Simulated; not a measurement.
## ZnO (P6_3mc): V_O, q = +1

Aim: the structure, spin and electronic states of V_O in ZnO (P6_3mc) with charge +1. The model is a cell of 72 host atoms with 1 O taken out.

Program: an electronic-structure code. Level of theory: plane-wave PAW DFT, r2SCAN; relaxation and single points of a defect supercell at fixed charge in a uniform background. Results are calculated unless marked as measured.

## 1. Set-up

The cell holds 71 atoms: 36 Zn and 35 O. Its edges and angles: a = 9.705 Å, b = 9.705 Å, c = 10.424 Å, α = 90.0°, β = 90.0°, γ = 120.0°. It derives from ZnO (space group P6_3mc). Nearest the centre at fractional (0.556, 0.444, 0.440): Zn30 at 1.97 Å, Zn61 at 1.97 Å, Zn37 at 1.97 Å, Zn33 at 1.98 Å, O59 at 3.21 Å, O28 at 3.21 Å, O35 at 3.21 Å, O32 at 3.21 Å. The cell carries charge +1.

Known beforehand: the electronic dielectric constant, (5.30, 5.30, 5.34), and the static one, (10.07, 10.07, 10.93), from a response run on this crystal (DFPT, PBEsol) at that run's own cell.

The cell's shortest repeat is 9.7 Å.

Spin is on, and the cell's moment is fixed at 1 μB.

## 2. Relaxing the atoms, r2SCAN

Each atom starts 0.05 Å or so off its site in a random direction: a symmetric start keeps its symmetry, and would miss off-centre moves and Jahn–Teller distortions. Forces are taken at one point at (¼, ¼, ¼). The cell holds 1 electron fewer than the neutral one, with a uniform background that keeps it neutral on the whole. The electron count is odd, so at least one spin is unpaired; this run locks the moment at 1 μB.

The input, qp1_M1.relax/input.yaml:

```yaml
crystal:
  lattice:
    - [9.70468648, 0.0, 0.0]
    - [-4.85234324, 8.40450503, 0.0]
    - [0.0, 0.0, 10.424417]
  atoms:
    - { symbol: Zn, position: [0.22222222, 0.11111111, 0.25020876] }
    - { symbol: Zn, position: [0.11111111, 0.22222222, 0.00020876] }
    - { symbol: O, position: [0.22222222, 0.11111111, 0.43994624] }
    - { symbol: O, position: [0.11111111, 0.22222222, 0.18994624] }
    - { symbol: Zn, position: [0.22222222, 0.11111111, 0.75020876] }
    - { symbol: Zn, position: [0.11111111, 0.22222222, 0.50020876] }
    - { symbol: O, position: [0.22222222, 0.11111111, 0.93994624] }
    - { symbol: O, position: [0.11111111, 0.22222222, 0.68994624] }
    - { symbol: Zn, position: [0.22222222, 0.44444444, 0.25020876] }
    - { symbol: Zn, position: [0.11111111, 0.55555556, 0.00020876] }
    - { symbol: O, position: [0.22222222, 0.44444444, 0.43994624] }
    - { symbol: O, position: [0.11111111, 0.55555556, 0.18994624] }
    - { symbol: Zn, position: [0.22222222, 0.44444444, 0.75020876] }
    - { symbol: Zn, position: [0.11111111, 0.55555556, 0.50020876] }
    - { symbol: O, position: [0.22222222, 0.44444444, 0.93994624] }
    - { symbol: O, position: [0.11111111, 0.55555556, 0.68994624] }
    - { symbol: Zn, position: [0.22222222, 0.77777778, 0.25020876] }
    - { symbol: Zn, position: [0.11111111, 0.88888889, 0.00020876] }
    - { symbol: O, position: [0.22222222, 0.77777778, 0.43994624] }
    - { symbol: O, position: [0.11111111, 0.88888889, 0.18994624] }
    - { symbol: Zn, position: [0.22222222, 0.77777778, 0.75020876] }
    - { symbol: Zn, position: [0.11111111, 0.88888889, 0.50020876] }
    - { symbol: O, position: [0.22222222, 0.77777778, 0.93994624] }
    - { symbol: O, position: [0.11111111, 0.88888889, 0.68994624] }
    - { symbol: Zn, position: [0.55555556, 0.11111111, 0.25020876] }
    - { symbol: Zn, position: [0.44444444, 0.22222222, 0.00020876] }
    - { symbol: O, position: [0.55555556, 0.11111111, 0.43994624] }
    - { symbol: O, position: [0.44444444, 0.22222222, 0.18994624] }
    - { symbol: Zn, position: [0.55555556, 0.11111111, 0.75020876] }
    - { symbol: Zn, position: [0.44444444, 0.22222222, 0.50020876] }
    - { symbol: O, position: [0.55555556, 0.11111111, 0.93994624] }
    - { symbol: O, position: [0.44444444, 0.22222222, 0.68994624] }
    - { symbol: Zn, position: [0.55555556, 0.44444444, 0.25020876] }
    - { symbol: Zn, position: [0.44444444, 0.55555556, 0.00020876] }
    - { symbol: O, position: [0.44444444, 0.55555556, 0.18994624] }
    - { symbol: Zn, position: [0.55555556, 0.44444444, 0.75020876] }
    - { symbol: Zn, position: [0.44444444, 0.55555556, 0.50020876] }
    - { symbol: O, position: [0.55555556, 0.44444444, 0.93994624] }
    - { symbol: O, position: [0.44444444, 0.55555556, 0.68994624] }
    - { symbol: Zn, position: [0.55555556, 0.77777778, 0.25020876] }
    - { symbol: Zn, position: [0.44444444, 0.88888889, 0.00020876] }
    - { symbol: O, position: [0.55555556, 0.77777778, 0.43994624] }
    - { symbol: O, position: [0.44444444, 0.88888889, 0.18994624] }
    - { symbol: Zn, position: [0.55555556, 0.77777778, 0.75020876] }
    - { symbol: Zn, position: [0.44444444, 0.88888889, 0.50020876] }
    - { symbol: O, position: [0.55555556, 0.77777778, 0.93994624] }
    - { symbol: O, position: [0.44444444, 0.88888889, 0.68994624] }
    - { symbol: Zn, position: [0.88888889, 0.11111111, 0.25020876] }
    - { symbol: Zn, position: [0.77777778, 0.22222222, 0.00020876] }
    - { symbol: O, position: [0.88888889, 0.11111111, 0.43994624] }
    - { symbol: O, position: [0.77777778, 0.22222222, 0.18994624] }
    - { symbol: Zn, position: [0.88888889, 0.11111111, 0.75020876] }
    - { symbol: Zn, position: [0.77777778, 0.22222222, 0.50020876] }
    - { symbol: O, position: [0.88888889, 0.11111111, 0.93994624] }
    - { symbol: O, position: [0.77777778, 0.22222222, 0.68994624] }
    - { symbol: Zn, position: [0.88888889, 0.44444444, 0.25020876] }
    - { symbol: Zn, position: [0.77777778, 0.55555556, 0.00020876] }
    - { symbol: O, position: [0.88888889, 0.44444444, 0.43994624] }
    - { symbol: O, position: [0.77777778, 0.55555556, 0.18994624] }
    - { symbol: Zn, position: [0.88888889, 0.44444444, 0.75020876] }
    - { symbol: Zn, position: [0.77777778, 0.55555556, 0.50020876] }
    - { symbol: O, position: [0.88888889, 0.44444444, 0.93994624] }
    - { symbol: O, position: [0.77777778, 0.55555556, 0.68994624] }
    - { symbol: Zn, position: [0.88888889, 0.77777778, 0.25020876] }
    - { symbol: Zn, position: [0.77777778, 0.88888889, 0.00020876] }
    - { symbol: O, position: [0.88888889, 0.77777778, 0.43994624] }
    - { symbol: O, position: [0.77777778, 0.88888889, 0.18994624] }
    - { symbol: Zn, position: [0.88888889, 0.77777778, 0.75020876] }
    - { symbol: Zn, position: [0.77777778, 0.88888889, 0.50020876] }
    - { symbol: O, position: [0.88888889, 0.77777778, 0.93994624] }
    - { symbol: O, position: [0.77777778, 0.88888889, 0.68994624] }
  host:
    repeats: [3, 3, 2]
    atoms:
      - { symbol: Zn, position: [0.66666667, 0.33333333, 0.50041752] }
      - { symbol: Zn, position: [0.33333333, 0.66666667, 0.00041752] }
      - { symbol: O, position: [0.66666667, 0.33333333, 0.87989248] }
      - { symbol: O, position: [0.33333333, 0.66666667, 0.37989248] }
total_charge: 1
basis:
  ecutwfc: 500
  xc_grid: 2
hamiltonian:
  xc: r2scan
  pseudopotentials: { kind: paw, paw: { folder: soft_1 } }
kpoints:
  mp_grid: { grid: [1, 1, 1], shift: [0.25, 0.25, 0.25] }
magnetization:
  spin_polarized: true
  initial_magnetization: 1
  spin_locking: { lock_magnetization: hard }
scf:
  occupations: { method: fixed }
  max_iter: 60
output:
  forces: true
  charged_corrections:
    epsilon: [5.3, 5.3, 5.34]
    static_epsilon: [10.07, 10.07, 10.93]
    defect_position: [0.555556, 0.444444, 0.439946]
relax:
  f_tol: 0.02
  max_steps: 80
  random_displacement: { amplitude: 0.05, seed: 7510 }
checkpoint:
  write: "../qp1_M1.relax.run"
  compress: false
  write_wavefunctions: true
  write_every: 100000
```

Run with:

```
> dft run input.yaml --threads 4 --pin off --max-ram 15073MiB --backend cpu --events-out ev --progress --plain --runs-dir out
```

Numbers of over 12 decimals in the logs are rounded to 6 here.

The program printed:

```text
[... repeated set-up lines and file paths are left out, and long positions are rounded to six places ...]
Warning: This run holds its total moment fixed (magnetization.spin_locking.lock_magnetization: hard) and mixes its density by anderson or broyden (scf.mixing.algorithm, typed or taken by auto). [...]
Engine: dft, aarch64-unknown-linux-gnu
Pseudopotentials: kind: paw
Pseudopotential: Zn, paw, valence charge 12, recommended cutoff 500 eV (meta_gga), soft_1/Zn.paw
Pseudopotential: O, paw, valence charge 6, recommended cutoff 500 eV (meta_gga), soft_1/O.paw
Functional definition: r2SCAN
  parameter k0 = 0.174
  parameter k1 = 0.065
  parameter a1 = 4.9479
  exchange = r2scan_x(k0 = k0, k1 = k1, a1 = a1)
  correlation = r2scan_c
Crystal: 71 atoms, lattice volume = 850.248 Å³
Basis set: ecut = 500 eV, 21561 PW (Γ), exchange–correlation on 144×144×160 points (8 copies of the dense FFT grid, shifted against one another)
Bands: 392, of which v1, the nominal top of the filled ones, is band 321 counted from 1 (320 counted from 0)
Symmetry: 1 space group operations
k-points: 1
Non-local potential: Zn, projectors of the file, l = 0: 2, l = 1: 2, l = 2: 3, l = 3: 1
Non-local potential: O, projectors of the file, l = 0: 2, l = 1: 2, l = 2: 1
PAW form: soft (Blöchl's): semilocal exchange-correlation on the pseudo side does not see the compensation charge
PAW frozen core: Zn, regenerated for the run's functional (the file was generated under x = pbe(κ = 0.804, μ = 0.219515), c = pbe(β = 0.066725))
PAW frozen core: O, regenerated for the run's functional (the file was generated under x = pbe(κ = 0.804, μ = 0.219515), c = pbe(β = 0.066725))
PAW one-centre angular grid: Zn, 590 points (default); XC on 160 Gauss nodes
PAW one-centre angular grid: O, 302 points (default); XC on 160 Gauss nodes
Initial density: superposition of atomic densities (chi_scale 0.1, normalization cell, long waves kept (reshape's long-wave potential 0.40 eV rms))
Starting moments: Σ|m| = 1 μB on 71 of 71 sites
Initial wavefunctions: pseudopotential atomic-orbital guess
Functional: x = r2scan, c = r2scan; τ floored in thin density (d = 2e-4 eV/Å³)
SCF iter   1: F=—  HF=-139674.476422 eV  |F-HF|=—  |Δ(HF+E_count)|=         —  Δρ=6.57e-2 (↑6.36e-2 ↓6.57e-2)  dr2=7.46e1  dr2_τ=3.54e-1  dr2_m=4.71e-2  M=1.000 μB ∫|m|=1.072 μB  β_m=1.20  ethr=3.10e-3  ⟨swp⟩=5.0  Hψ=2864  notcnv=0  defer=136
preconditioner: auto → Resta (q_TF=auto, 2.603 Å⁻¹)  ε∞=5.8  [insulator: Δε(μ)=0.763 eV  Ē_g=14.743 eV  n_scr=242 (ndim 8)  ℏωp=32.2 eV  f_vac=0.000  ε∞_Penn≈5.8]
spin=Collinear: Resta preconditioning applied to the charge; magnetization (m = ρ↑ − ρ↓) channel mixes plain (no charge-response kernel on spin).
SCF iter   2: F=—  HF=-139657.466932 eV  |F-HF|=—  |Δ(HF+E_count)|=    1.70e1  Δρ=3.43e-2 (↑3.43e-2 ↓3.39e-2)  dr2=2.37e1  dr2_τ=8.87e-2  dr2_m=1.32e-3  M=1.000 μB ∫|m|=1.162 μB  β_m=1.20  ethr=3.10e-3  ⟨swp⟩=2.0  Hψ=1437  notcnv=0  defer=133  κ⁻¹=1.0e0(r=1)
SCF iter   3: F=—  HF=-139654.302724 eV  |F-HF|=—  |Δ(HF+E_count)|=    3.16e0  Δρ=8.77e-3 (↑8.65e-3 ↓8.77e-3)  dr2=2.66e0  dr2_τ=1.37e-2  dr2_m=2.99e-3  M=1.000 μB ∫|m|=1.147 μB  β_m=1.20  ethr=3.10e-3  ⟨swp⟩=3.0  Hψ=1418  notcnv=0  defer=135  κ⁻¹=1.3e-2(r=2)
SCF iter   4: F=—  HF=-139653.838995 eV  |F-HF|=—  |Δ(HF+E_count)|=   4.64e-1  Δρ=4.42e-3 (↑4.38e-3 ↓4.42e-3)  dr2=5.14e-1  dr2_τ=6.90e-3  dr2_m=4.12e-3  M=1.000 μB ∫|m|=1.134 μB  β_m=1.20  ethr=4.15e-4  ⟨swp⟩=2.0  Hψ=1328  notcnv=0  defer=138  κ⁻¹=8.1e-3(r=3)
SCF iter   5: F=—  HF=-139654.231702 eV  |F-HF|=—  |Δ(HF+E_count)|=   3.93e-1  Δρ=3.89e-3 (↑3.89e-3 ↓3.85e-3)  dr2=2.19e-1  dr2_τ=1.62e-3  dr2_m=1.68e-4  M=1.000 μB ∫|m|=1.130 μB  β_m=1.20  ethr=8.02e-5  ⟨swp⟩=3.0  Hψ=1228  notcnv=0  defer=139  κ⁻¹=7.8e-4(r=4)
SCF iter   6: F=—  HF=-139654.316457 eV  |F-HF|=—  |Δ(HF+E_count)|=   8.48e-2  Δρ=1.18e-3 (↑1.02e-3 ↓1.18e-3)  dr2=2.87e-2  dr2_τ=2.61e-4  dr2_m=8.21e-4  M=1.000 μB ∫|m|=1.130 μB  β_m=1.20  ethr=3.41e-5  ⟨swp⟩=4.0  Hψ=1300  notcnv=0  defer=139  κ⁻¹=3.8e-4(r=5)
SCF iter   7: F=—  HF=-139654.295785 eV  |F-HF|=—  |Δ(HF+E_count)|=   2.07e-2  Δρ=5.25e-4 (↑5.25e-4 ↓5.20e-4)  dr2=5.13e-3  dr2_τ=4.81e-5  dr2_m=1.25e-5  M=1.000 μB ∫|m|=1.129 μB  β_m=1.20  ethr=4.47e-6  ⟨swp⟩=3.0  Hψ=1288  notcnv=0  defer=139  κ⁻¹=3.8e-5(r=6)
SCF iter   8: F=—  HF=-139654.301203 eV  |F-HF|=—  |Δ(HF+E_count)|=   5.42e-3  Δρ=3.61e-4 (↑3.61e-4 ↓3.59e-4)  dr2=1.37e-3  dr2_τ=1.59e-5  dr2_m=3.89e-6  M=1.000 μB ∫|m|=1.129 μB  β_m=1.20  ethr=8.01e-7  ⟨swp⟩=2.0  Hψ=1359  notcnv=0  defer=139  κ⁻¹=1.2e-5(r=7)
SCF iter   9: F=—  HF=-139654.312500 eV  |F-HF|=—  |Δ(HF+E_count)|=   1.13e-2  Δρ=3.90e-4 (↑3.90e-4 ↓3.87e-4)  dr2=2.48e-3  dr2_τ=6.39e-6  dr2_m=6.75e-7  M=1.000 μB ∫|m|=1.128 μB  β_m=1.20  ethr=2.13e-7  ⟨swp⟩=2.0  Hψ=1296  notcnv=0  defer=139  κ⁻¹=1.1e-6(r=8)
SCF iter  10: F=—  HF=-139654.311131 eV  |F-HF|=—  |Δ(HF+E_count)|=   1.37e-3  Δρ=1.99e-4 (↑1.97e-4 ↓1.99e-4)  dr2=7.55e-4  dr2_τ=1.90e-6  dr2_m=3.68e-8  M=1.000 μB ∫|m|=1.128 μB  β_m=1.20  ethr=2.13e-7  ⟨swp⟩=2.0  Hψ=1181  notcnv=0  defer=139  κ⁻¹=3.3e-7(r=8)
[...]
relax step   5: F+E_penalty+E_count = -139655.38372720 eV  Δ(F+E_penalty+E_count) = -1.024e-3 eV  max|allowed force component| = 7.889e-3 eV/Å  Δτ_max = 0.0180 Å  (9 SCF iters, accepted)
NSCF: frozen V_eff on 1 k-points
the band table was solved once a step of the walk had ended and its energy, with any forces and stress, was formed, with the checks that follow a solve (3068 applications of the Hamiltonian). They found nothing against the state; [...]
iter 1 solved again at ethr=3.69e-12 eV; its pass at ethr=3.10e-3 eV (dr2=2.36e-8 eV) is discarded
SCF iter   1: F=—  HF=-139655.383727 eV  |F-HF|=—  |Δ(HF+E_count)|=         —  Δρ=1.45e-6 (↑1.45e-6 ↓1.42e-6)  dr2=2.35e-8  dr2_τ=3.45e-10  dr2_m=3.03e-10  M=1.000 μB ∫|m|=1.105 μB  β_m=1.20  ethr=3.69e-12  ⟨swp⟩=3.0  Hψ=2909  notcnv=0
SCF iter   2: F=-139655.383727 eV  HF=-139655.383727 eV  |F-HF|=3.92e-8  |Δ(HF+E_count)|=   4.03e-8  Δρ=1.07e-6 (↑1.07e-6 ↓1.07e-6)  dr2=1.46e-8  dr2_τ=1.92e-10  dr2_m=5.91e-12  M=1.000 μB ∫|m|=1.105 μB  ethr=3.66e-12  ⟨swp⟩=2.5  Hψ=1434  notcnv=0
SCF 6 converged in 2 iterations: F = -139655.383727 eV  dr2 = 1.46e-8
NSCF: frozen V_eff on 1 k-points
the band table was solved once a step of the walk had ended and its energy, with any forces and stress, was formed, with the checks that follow a solve (2204 applications of the Hamiltonian). They found nothing against the state; [...]
SCF converged after 2 iterations
Stability not checked: this state was not tested for a lower state beside it, because the mixer in use, unlike msr1, does not test its closes by its own steps (another_mixer; see scf.mixing.algorithm and scf.lower_state_search)
Magnetization: 1.0000 μB (321.0000 up, 320.0000 down)
Absolute magnetization: 1.1188 μB (∫|ρ↑−ρ↓|, with the PAW one-centre terms)
Spin contamination: 0.0031 ħ² per cell (⟨S²⟩ above its minimum at these occupations)
Per-site moments (μB) at R_I (Å): [(0.000307301, 0.808588), (0.000222388, 0.810903), (0.036877, 0.798933), [... 68 left out ...]
Free energy (F): -139655.383727 eV
Harris-Foulkes:  -139655.383727 eV  (|F-HF|=3.92e-8)
Internal energy: -139655.383727 eV  (E = F + TS)
E sigma→0 (E₀):  -139655.383727 eV
Fermi energy:    7.547541 (↑ 7.547541, ↓ 6.624923) eV
--- Per-component energies (eV) ---
  E_band       = 796.844806
  E_kinetic    = 11152.613891
  E_local      = -80349.616821  (includes V_loc(G=0)·N_el)
  E_nonlocal   = 31747.602463
  E_hartree    = 30351.938273
  E_xc         = -4962.874594
  E_vxc        = -5368.154683  (∫ρ·V_xc dr)
  E_paw        = -74831.647238  (= ΣΔE_a)
  E_vpaw       = -17405.304288  (= ΣTr[D̂ρ^β])
  E_aug_tail   = 0.011533  (compensation charges beyond the density's cutoff)
  E_vtau       = 315.820625  (kinetic-family band-sum trace: ∫τ·v_τ [+ j·A + Jᵃ·Aᵃ] dr)
  E_ewald      = -52755.719088
  E_core_change = -7.692147  (= ΣΔE_core)
  E_smearing   = -0.000000  (= −TS)
  E_closure    = -0.000000  (closes the sum)
  E_deformation_potential = 14.012829  (in the stress; not in F)
  Σ components = -139655.383727   (vs F -139655.383727, Δ=0.00e0)
--- Forces (eV/Å), atoms counted from 1 ---
  atom   1  Zn     0.00348056     0.00072030     0.00080517
  atom   2  Zn    -0.00312258     0.00038064     0.00272391
  [... 25 atoms left out ...]
  atom  28  O     -0.00106618     0.00066861     0.00054600
  [... 1 atom left out ...]
  atom  30  Zn    -0.00790040    -0.00022284    -0.00144718
  [... 1 atom left out ...]
  atom  32  O     -0.00008188    -0.00120450     0.00204571
  atom  33  Zn     0.00187492     0.00057797    -0.00265773
  [... 1 atom left out ...]
  atom  35  O     -0.00137958    -0.00010555     0.00007341
  [... 1 atom left out ...]
  atom  37  Zn     0.00002900    -0.00362712    -0.00393725
  [... 1 atom left out ...]
  atom  39  O     -0.00082786    -0.00004466     0.00334918
  [... 19 atoms left out ...]
  atom  59  O     -0.00145650    -0.00039467     0.00038059
  [... 1 atom left out ...]
  atom  61  Zn    -0.00265442     0.00493212    -0.00030280
  [... 1 atom left out ...]
  atom  63  O      0.00061636    -0.00012661     0.00202444
  [... 8 atoms left out ...]
  max |Σ_I F_I| component: 3.35e-2 eV/Å
--- Charged-cell corrections in eV (Makov–Payne, q = +1.000 e, ε = [10.070, 10.070, 10.930]) ---
  F (periodic)     = -139655.383727  (uncorrected; the corrections below are reported, never added to it)
  E_corr1          = +0.209311  (monopole, q²α_M/2ε̄L, of the cell on which ε is isotropic)
  F Makov-Payne    = -139655.174416  (F + E_corr1; no measured alignment; for a localised charge, not one spread in a band: unchecked)
  no potential alignment in this run, which stands beside a crystal: run the host's input off dft write-host-input, and read the two finished runs by dft place-levels (neither reads a slab, a wire or a sheet, whose cell leaves a vacuum)
--- Band table (eV) ---
  k-point 0 ↑: bands = ["-12.2033", "-12.0964", "-12.0774", "-12.0321", [... 384 left out ...] "17.4457", "17.5821", "17.6755", "17.7450"]
  k-point 0 ↓: bands = ["-12.1744", "-12.0618", "-12.0501", "-12.0019", [... 384 left out ...] "17.4763", "17.5990", "17.6933", "17.7569"]
--- Relaxed structure (5 steps of the walk, 5 accepted, 0 SCFs on fresh bases) ---
  F+E_penalty+E_count = -139655.38372720 eV   max|allowed force component| = 7.889e-3 eV/Å
  atoms:
    - { symbol: Zn, position: [0.220577, 0.109897, 0.248670] }
    - { symbol: Zn, position: [0.110532, 0.221940, -0.000747] }
    [... 25 atoms left out ...]
    - { symbol: O, position: [0.444940, 0.222905, 0.192352] }
    [... 1 atom left out ...]
    - { symbol: Zn, position: [0.440350, 0.213610, 0.502244] }
    [... 1 atom left out ...]
    - { symbol: O, position: [0.445091, 0.223172, 0.688214] }
    - { symbol: Zn, position: [0.555404, 0.444022, 0.242094] }
    [... 1 atom left out ...]
    - { symbol: O, position: [0.445023, 0.554661, 0.192079] }
    [... 1 atom left out ...]
    - { symbol: Zn, position: [0.440769, 0.559049, 0.502081] }
    [... 1 atom left out ...]
    - { symbol: O, position: [0.445168, 0.554443, 0.688180] }
    [... 19 atoms left out ...]
    - { symbol: O, position: [0.776608, 0.554503, 0.192504] }
    [... 1 atom left out ...]
    - { symbol: Zn, position: [0.786311, 0.559490, 0.502343] }
    [... 1 atom left out ...]
    - { symbol: O, position: [0.776552, 0.554550, 0.688297] }
    [... 8 atoms left out ...]
```

The job ended after 5.8 min (4 threads of Arm Neoverse V2, shared host; peak memory 5 GiB).

Step by step:

```
step  energy less that of the first step (eV)  largest force component (eV/Å)
   1                                   0.0000                          1.0996
   2                                  -0.6067                          0.7646
   3                                  -1.0714                          0.0458
   4                                  -1.0724                          0.0202
   5                                  -1.0734                          0.0079
```

The atoms that moved most (Å, from the sites as typed, ahead of the random displacement, the mean shift of all atoms taken out):

```
atom      dx      dy      dz  length
Zn33  -0.001  -0.001  -0.081   0.081
Zn61   0.062   0.036   0.026   0.077
Zn30   0.001  -0.070   0.025   0.074
Zn37  -0.054   0.032   0.024   0.067
 O59  -0.008  -0.006   0.031   0.032
 O28   0.000   0.009   0.029   0.030
 O35   0.009  -0.005   0.026   0.028
Zn36   0.002  -0.001   0.024   0.024
```

The largest force component ends at 0.0079 eV/Å, within the tolerance of 0.02 eV/Å. The energy fell by 1.07 eV, counted from the randomly displaced start.

The atoms nearest to the centre after the run:

```
atom  distance (Å)
Zn37         2.034
Zn61         2.046
Zn30         2.046
Zn33         2.062
 O59         3.179
 O35         3.181
 O39         3.182
 O28         3.183
 O63         3.186
 O32         3.187
 O42         3.214
 O11         3.215
 O66         3.218
  O3         3.220
 O58         3.221
 O27         3.222
```

(Part 1 of 2 ends here.)

[Logs are printed without paths, hosts, clocks, repeated set-up lines and the standing remarks that a program may print on its own settings, such as how far it seeks lower states.]

[Hosts, paths, dates, database ids (printed as entryN), source tags and the programs' standing remarks are cut or masked in the printed files.]

[A defect's name tells the site on which it was built; relaxed atoms can leave that site.]

[For some hosts the program warned that the k-mesh of the response run may be too coarse for force constants and the static dielectric constant; such warnings are not shown here.]
